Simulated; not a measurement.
# What other settings do to the phonons of NbC (Niobocarbide, Fm-3m)

Aim: a phonon run on NbC (Niobocarbide, Fm-3m) at the usual settings, then tests of other inputs against it.

Method: DFT PBEsol, scalar-relativistic, plane waves, PAW; PAW set soft_1.

Report form: the programs' logs are mostly left out.

## 1. Set-up

Symmetry: Fm-3m, No. 225, cubic system. The conventional cell has a = 4.450 Å, b = 4.450 Å, c = 4.450 Å, α = 90.00°, β = 90.00°, γ = 90.00°. Nearest to Nb lie 6 C at 2.22 Å. Nearest to C lie 6 Nb at 2.22 Å. Farther neighbours are not listed.

Coordinates:

```cif
data_structure
_symmetry_space_group_name_H-M 'P 1'
_symmetry_Int_Tables_number 1
_cell_length_a 3.1465
_cell_length_b 3.1465
_cell_length_c 3.1465
_cell_angle_alpha 60.000
_cell_angle_beta 60.000
_cell_angle_gamma 60.000
_cell_volume 22.03
loop_
_atom_site_label
_atom_site_type_symbol
_atom_site_fract_x
_atom_site_fract_y
_atom_site_fract_z
_atom_site_occupancy
Nb1 Nb 0.00000 0.00000 0.00000 1
C2 C 0.50000 0.50000 0.50000 1
```

## 2. Linear response at the zone centre

The cell comes from relaxations at this level that are not shown. The zone centre comes first: it holds the modes that light can see, as far as symmetry allows. No field response is asked, since the mesh shows no gap.

Input file input.yaml:

```yaml
crystal:
  lattice:
    - [0.0, 2.2248820238, 2.2248820238]
    - [2.2248820238, 0.0, 2.2248820238]
    - [2.2248820238, 2.2248820238, 0.0]
  atoms:
    - { symbol: Nb, position: [0.0, 0.0, 0.0] }
    - { symbol: C, position: [0.5, 0.5, 0.5] }
kpoints:
  mp_grid: { grid: [16, 16, 16] }
hamiltonian:
  xc: pbesol
  pseudopotentials: { kind: paw, paw: { folder: soft_1 }, xc_functional: pbe }
scf:
  occupations: { method: methfessel_paxton, width: 0.2 }
output:
  eigenvalues: true
phonons:
  method: dfpt
```

Started as:

```
> dft run input.yaml --threads 4 --pin off --max-ram 10240MiB --backend cpu --events-out ev --progress --plain --runs-dir out
```

It took 11 s on 4 threads of Intel Xeon Platinum 8488C (Sapphire Rapids), shared host; peak memory 0.69 GiB.

This step gave:

```yaml
volume_per_atom: 11.01 Å³
gap_on_the_k_mesh: 0 eV
sum_rule_residual_before_enforcement: 1.39e-5 eV/Å²
point_group: m-3m
highest_optical_mode_at_the_zone_centre_no_lo_to_term: 545.1 cm⁻¹
lowest_optical_zone_centre_mode: 545.1 cm⁻¹
```

Patterns of degenerate modes are one choice out of their space. The modes at Γ (shares of kinetic energy by element, %):

```csv
mode,frequency (cm⁻¹),symmetry,Nb %,C %
1,0.0,acoustic,89,11
2,0.0,acoustic,89,11
3,0.0,acoustic,89,11
4,545.1,T1u,11,89
5,545.1,T1u,11,89
6,545.1,T1u,11,89
```

Displacements in mode 5 (545.1 cm⁻¹), the largest set to 1:
```
Nb1  0.00  0.00 -0.13
C2   0.00  0.00  1.00
```

Before it was imposed, the acoustic sum rule was missed by 1.4e-5 eV/Å². Small misses are needed for a sound result but don't prove that mesh and cutoff are converged. The lowest optical mode is real, 545 cm⁻¹.

## 3. Phonons on a q mesh

Stability and thermal properties need the whole zone. Linear response on a 4×4×4 q mesh gives force constants as far as a supercell of that size would.

input.yaml, as its differences from that of step 2:

```diff
@@ -19 +19,8 @@
   method: dfpt
+  qmesh: [4, 4, 4]
+  temperatures: { t_max: 1000, t_step: 50 }
+  qpath:
+    path:
+      - [[0.0, 0.0, 0.0], [0.5, 0.0, 0.5], [0.625, 0.25, 0.625]]
+      - [[0.375, 0.375, 0.75], [0.0, 0.0, 0.0], [0.5, 0.5, 0.5], [0.5, 0.25, 0.75], [0.5, 0.0, 0.5]]
+    npoints: 10
```

The job ended after 4.7 min (4 threads; peak memory 3.3 GiB).

This step gave:

* sum-rule residual before enforcement: 6.15e-6 eV/Å²
* lowest frequency on the path: 0 cm⁻¹
* highest frequency on the path or at a solved wavevector: 656.1 cm⁻¹
* mean frequency: 387.1 cm⁻¹
* Debye temperature (second moment): 811 K
* logarithmic mean frequency: 328 cm⁻¹
* lowest mode on the q mesh (acoustic modes at Γ apart): 112.9 cm⁻¹
* zero-point energy per atom: 71.98 meV
* heat capacity at 300 K: 18.35 J/(mol atoms K)
* vibrational entropy at 300 K: 17.51 J/(mol atoms K)
* edges of the widest gap between branches, on path and mesh: 242, 543.8 cm⁻¹

Frequencies (cm⁻¹) solved at each irreducible wavevector; negative means imaginary. Frequencies by wavevector, by row:

```
q in reciprocal lattice units  star  mode 1  mode 2  mode 3  mode 4  mode 5  mode 6
                        0 0 0     1       0       0       0   545.1   545.1   545.1
                     0 0 0.25     8   144.2   144.2   222.3   571.8   571.8   622.2
                     0 0 -0.5     4   112.9   112.9     154   596.5   596.5   656.1
                  0 0.25 0.25     6   156.7   156.7   204.5   546.5   546.5   630.3
                  0 0.25 -0.5    24   184.7   199.3   231.9   574.8   589.2   604.7
                 0 0.25 -0.25    12   144.1   182.6   199.8   544.2   597.1   635.7
                  0 -0.5 -0.5     3   207.9   207.9     242   561.1   561.1     596
              0.25 -0.5 -0.25     6   189.2   227.1   227.1     555     555   605.5
```

Symmetry leaves 8 wavevectors to solve. The lowest mode among them, the acoustic zeros apart, lies at q = (0, 0, -0.5) and is real, 113 cm⁻¹.

## 4. Test: SCF threshold 0.001 eV

The change under test: SCF threshold 0.001 eV. Left out, the threshold of a response run is 1e-10 eV or tighter, since second derivatives need a tighter ground state than energies do; the typed value is looser. Against the base run the input also has a 2×2×2 q mesh and a cap on SCF iterations.

input.yaml, as its differences from that of step 3:

```diff
@@ -15,2 +15,4 @@
   occupations: { method: methfessel_paxton, width: 0.2 }
+  max_iter: 50
+  convergence: { dr2_threshold: 0.001 }
 output:
@@ -19,3 +21,3 @@
   method: dfpt
-  qmesh: [4, 4, 4]
+  qmesh: [2, 2, 2]
   temperatures: { t_max: 1000, t_step: 50 }
```

It took 40 s on 4 threads; peak memory 1.2 GiB.

This step gave:

```yaml
sum_rule_residual_before_enforcement: 0.04598 eV/Å²
mean_frequency: 375.9 cm⁻¹
highest_optical_mode_at_the_zone_centre_no_lo_to_term: 545.2 cm⁻¹
lowest_optical_zone_centre_mode: 545.2 cm⁻¹
edges_of_the_widest_gap_between_branches_on_path_and_mesh: 242, 545.2 cm⁻¹
```

Frequencies (cm⁻¹) solved at each irreducible wavevector; negative means imaginary. Frequencies by wavevector, by row:

| q in reciprocal lattice units | star | mode 1 | mode 2 | mode 3 | mode 4 | mode 5 | mode 6 |
| --- | --- | --- | --- | --- | --- | --- | --- |
| 0 0 0 | 1 | 0 | 0 | 0 | 545.2 | 545.2 | 545.2 |
| 0 0 -0.5 | 4 | 112.9 | 112.9 | 154.1 | 596.5 | 596.5 | 656.1 |
| 0 -0.5 -0.5 | 3 | 207.9 | 207.9 | 242 | 561.2 | 561.2 | 596 |

Patterns of degenerate modes are one choice out of their space. Modes at Γ, with each element's share of the kinetic energy:

| mode | frequency (cm⁻¹) | symmetry | Nb % | C % |
| --- | --- | --- | --- | --- |
| 1 | 0.0 | acoustic | 89 | 11 |
| 2 | 0.0 | acoustic | 89 | 11 |
| 3 | 0.0 | acoustic | 89 | 11 |
| 4 | 545.2 | T1u | 11 | 89 |
| 5 | 545.2 | T1u | 11 | 89 |
| 6 | 545.2 | T1u | 11 | 89 |

With SCF threshold 0.001 eV the modes at Γ move by less than 0.1 cm⁻¹. The program converged the ground state far past the typed threshold, as a response run does, so the frequencies hardly move; the sum-rule residuals can still show it.

## 5. Test: shifted k mesh

The change under test: shifted k mesh. A shifted mesh samples other points and can lower the symmetry. Against the base run the input also has a 2×2×2 q mesh.

input.yaml, as its differences from that of step 4:

```diff
@@ -9,3 +9,3 @@
 kpoints:
-  mp_grid: { grid: [16, 16, 16] }
+  mp_grid: { grid: [16, 16, 16], shift: [0.5, 0.5, 0.5] }
 hamiltonian:
@@ -15,4 +15,2 @@
   occupations: { method: methfessel_paxton, width: 0.2 }
-  max_iter: 50
-  convergence: { dr2_threshold: 0.001 }
 output:
```

Wall time 2.1 min (4 threads); peak memory 2 GiB.

This step gave:

| Property | Result |
| --- | --- |
| sum-rule residual before enforcement | 1.02e-4 eV/Å² |
| highest frequency on the path or at a solved wavevector | 657 cm⁻¹ |
| mean frequency | 374.5 cm⁻¹ |
| highest optical mode at the zone centre (no LO-TO term) | 541.4 cm⁻¹ |
| lowest optical zone-centre mode | 541.4 cm⁻¹ |
| lowest mode on the q mesh (acoustic modes at Γ apart) | 112.5 cm⁻¹ |
| edges of the widest gap between branches, on path and mesh | 243.5, 541.4 cm⁻¹ |

Frequencies (cm⁻¹) solved at each irreducible wavevector; negative means imaginary. Frequencies by wavevector, by row:

```csv
q in reciprocal lattice units,star,mode 1,mode 2,mode 3,mode 4,mode 5,mode 6
0 0 0,1,0,0,0,541.4,541.4,541.4
0 0 -0.5,3,112.5,112.5,149.8,595.7,595.7,657
0 -0.5 -0.5,3,207.6,207.6,243.5,556.6,556.6,592
-0.5 -0.5 -0.5,1,112.5,112.5,149.8,595.7,595.7,657
```

Patterns of degenerate modes are one choice out of their space. The modes at Γ (shares of kinetic energy by element, %):

| mode | frequency (cm⁻¹) | symmetry | Nb % | C % |
| --- | --- | --- | --- | --- |
| 1 | 0.0 | acoustic | 89 | 11 |
| 2 | 0.0 | acoustic | 89 | 11 |
| 3 | 0.0 | acoustic | 89 | 11 |
| 4 | 541.4 | T1u | 11 | 89 |
| 5 | 541.4 | T1u | 11 | 89 |
| 6 | 541.4 | T1u | 11 | 89 |

With shifted k mesh the modes at Γ move by up to 3.7 cm⁻¹.

## 6. Test: cold smearing 0.2 eV

The change under test: cold smearing 0.2 eV. Smearing changes how the states near the Fermi level or the gap screen a displacement. Against the base run the input also has a 2×2×2 q mesh.

input.yaml, as its differences from that of step 5:

```diff
@@ -9,3 +9,3 @@
 kpoints:
-  mp_grid: { grid: [16, 16, 16], shift: [0.5, 0.5, 0.5] }
+  mp_grid: { grid: [16, 16, 16] }
 hamiltonian:
@@ -14,3 +14,3 @@
 scf:
-  occupations: { method: methfessel_paxton, width: 0.2 }
+  occupations: { method: cold, width: 0.2 }
 output:
```

Elapsed: 38 s, on 4 threads; peak memory 1.2 GiB.

Numbers from this step:

| Quantity | Value |
| --- | --- |
| sum-rule residual before enforcement | 1.35e-5 eV/Å² |
| highest frequency on the path or at a solved wavevector | 653.1 cm⁻¹ |
| mean frequency | 373.7 cm⁻¹ |
| highest optical mode at the zone centre (no LO-TO term) | 543.7 cm⁻¹ |
| lowest optical zone-centre mode | 543.7 cm⁻¹ |
| lowest mode on the q mesh (acoustic modes at Γ apart) | 110.5 cm⁻¹ |
| edges of the widest gap between branches, on path and mesh | 242.3, 543.7 cm⁻¹ |

Frequencies (cm⁻¹) solved at each irreducible wavevector; negative means imaginary. Frequencies by wavevector, by row:

```csv
q in reciprocal lattice units,star,mode 1,mode 2,mode 3,mode 4,mode 5,mode 6
0 0 0,1,0,0,0,543.7,543.7,543.7
0 0 -0.5,4,110.5,110.5,142.9,595.3,595.3,653.1
0 -0.5 -0.5,3,207.2,207.2,242.3,558.5,558.5,595.1
```

Patterns of degenerate modes are one choice out of their space. Modes at Γ, with each element's share of the kinetic energy:

```
mode  frequency (cm⁻¹)  symmetry  Nb %  C %
   1               0.0  acoustic    89   11
   2               0.0  acoustic    89   11
   3               0.0  acoustic    89   11
   4             543.7       T1u    11   89
   5             543.7       T1u    11   89
   6             543.7       T1u    11   89
```

With cold smearing 0.2 eV the modes at Γ move by up to 1.4 cm⁻¹.

## 7. Test: listed wavevectors

The change under test: listed wavevectors. Wavevectors can be solved one by one, with no interpolation.

input.yaml, the sections that differ from step 6:

```yaml
scf:
  occupations: { method: methfessel_paxton, width: 0.2 }
phonons:
  method: dfpt
  qpoints: [[0.5, 0, 0], [0.5, 0.5, 0], [0.25, 0, 0]]
# crystal, kpoints, hamiltonian, output: as in step 6
```

The job ended after 78 s (4 threads; peak memory 2 GiB).

This step gave:

```
sum-rule residual before enforcement                    : 6.15e-6 eV/Å²
highest optical mode at the zone centre (no LO-TO term) : 545.1 cm⁻¹
lowest optical zone-centre mode                         : 545.1 cm⁻¹
```

Frequencies (cm⁻¹) solved at each listed wavevector; negative means imaginary. Points related by symmetry give equal rows. Frequencies by wavevector, by row:

```csv
q in reciprocal lattice units,mode 1,mode 2,mode 3,mode 4,mode 5,mode 6
0.5 0 0,112.9,112.9,154,596.5,596.5,656.1
0.5 0.5 0,207.9,207.9,242,561.1,561.1,596
0.25 0 0,144.2,144.2,222.3,571.8,571.8,622.2
```

Patterns of degenerate modes are one choice out of their space. The modes at Γ (shares of kinetic energy by element, %):

| mode | frequency (cm⁻¹) | symmetry | Nb % | C % |
| --- | --- | --- | --- | --- |
| 1 | 0.0 | acoustic | 89 | 11 |
| 2 | 0.0 | acoustic | 89 | 11 |
| 3 | 0.0 | acoustic | 89 | 11 |
| 4 | 545.1 | T1u | 11 | 89 |
| 5 | 545.1 | T1u | 11 | 89 |
| 6 | 545.1 | T1u | 11 | 89 |

Solved one by one, the lowest modes are 112.9 cm⁻¹ at q = (0.5, 0, 0), 207.9 cm⁻¹ at q = (0.5, 0.5, 0) and 144.2 cm⁻¹ at q = (0.25, 0, 0).

## 8. What came out

```json
{
 "highest optical mode at the zone centre (no LO-TO term), base": "545 cm⁻¹",
 "lowest optical zone-centre mode, base": "545 cm⁻¹",
 "highest optical mode at the zone centre (no LO-TO term), SCF threshold 0.001 eV": "545 cm⁻¹",
 "lowest optical zone-centre mode, SCF threshold 0.001 eV": "545 cm⁻¹",
 "highest optical mode at the zone centre (no LO-TO term), shifted k mesh": "541 cm⁻¹",
 "lowest optical zone-centre mode, shifted k mesh": "541 cm⁻¹",
 "highest optical mode at the zone centre (no LO-TO term), cold smearing 0.2 eV": "544 cm⁻¹",
 "lowest optical zone-centre mode, cold smearing 0.2 eV": "544 cm⁻¹",
 "highest optical mode at the zone centre (no LO-TO term), listed wavevectors": "545 cm⁻¹",
 "lowest optical zone-centre mode, listed wavevectors": "545 cm⁻¹"
}
```

In words: Of the tests that ran, the largest move (3.7 cm⁻¹) comes with shifted k mesh. With SCF threshold 0.001 eV the modes at Γ move by less than 0.1 cm⁻¹. The program converged the ground state far past the typed threshold, as a response run does, so the frequencies hardly move; the sum-rule residuals can still show it. With shifted k mesh the modes at Γ move by up to 3.7 cm⁻¹. With cold smearing 0.2 eV the modes at Γ move by up to 1.4 cm⁻¹. Solved one by one, the lowest modes are 112.9 cm⁻¹ at q = (0.5, 0, 0), 207.9 cm⁻¹ at q = (0.5, 0.5, 0) and 144.2 cm⁻¹ at q = (0.25, 0, 0). With no gap, or one that is small against the smearing, the frequencies hang on the k mesh and the smearing, most of all near Kohn anomalies. The phonon runs are without spin polarisation, although the cell has an odd electron count. The PAW files were made for PBE and serve the other functionals too. These are harmonic frequencies at zero temperature: anharmonic shifts, linewidths and thermal expansion are left out.

[Logs are printed without paths, hosts, clocks, repeated set-up lines and the standing remarks that a program may print on its own settings, such as how far it seeks lower states.]

[Hosts, paths, dates, database ids (printed as entryN), source tags and the programs' standing remarks are cut or masked in the printed files.]
